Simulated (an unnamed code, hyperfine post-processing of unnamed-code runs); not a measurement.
# From spin density to shift: 39K in K2MnF4

A spin-polarised calculation (DFT, PBEsol+U, plane-wave PAW, default files (PAW set soft_2), collinear spin, scalar-relativistic; the unnamed code) with all Mn moments parallel (S = 2.5 each) puts a spin density ρ↑ − ρ↓ of 0.01469 e/Å³, counted along the moments, at one K nucleus (5 Mn through links of 86 to 90° (12) and 180° (1)). Take g = 2, spin-only moments and Θ = 0 K (a pure Curie law); γ/2π of 39K is 1.9893 MHz/T.

**Task.** Find the contact field, the hyperfine constant and the contact shift at 340 K and 250 K, supposing that the crystal is a paramagnet with these local moments at both.

1. A spin density ρ_s carries a moment density μB ρ_s, and the contact field is B_c = (2μ₀/3) μB ρ_s. For 1 e/Å³ that is 7.769 T, so B_c = 0.1141 T.

2. With H = A S·I summed over the ions, A = γB_c/(2πS) = 1.9893 × 0.1141 / 2.5 = 0.0908 MHz.

3. In a field B0 the paramagnet reaches only a fraction of saturation, M/M_sat = g μB (S + 1) B0 / [3 k_B (T − Θ)]. At 340 K this is 4.6098e-03 per tesla, or 5.39 % at 11.7 T.

4. The shift is that fraction of B_c over B0, so B0 drops out: δ = 0.1141 × 4.6098e-03 × 10⁶ = 526 ppm at 340 K.

5. At 250 K it scales by (340 − Θ)/(250 − Θ) = 1.360, to 715 ppm.

6. The sign says that the spin at the nucleus is parallel to the Mn moments, as where half-filled orbitals delocalise onto the site. Over this level and the 2 others of the session's ladder with the same moment and an open gap (any hybrids aside), the field runs from 0.114 to 0.145 T. Spin flips in this cell gave a rough Θ of -63 K, not relied on, which would scale the first shift by 0.84. The flip reverses only 2 of the 4 nearest couplings; if all are alike and farther ones are small, Θ would be near -126 K, and at 340 K every shift would be 0.73 times the value at Θ = 0. Orbital and pseudocontact parts are not included.

Measured cost: 25 s on 4 threads of Intel Xeon Platinum 8175M at 2.50GHz (Skylake/Cascade Lake), shared host (unnamed code, SCF and fields at the nuclei, PBEsol+U, spin-polarised, K2MnF4, 14 atoms, k-mesh 3×5×5, cutoff 420 eV).

[Hosts, paths, dates, database ids (printed as entryN), source tags and the programs' standing remarks are cut or masked in the printed files.]
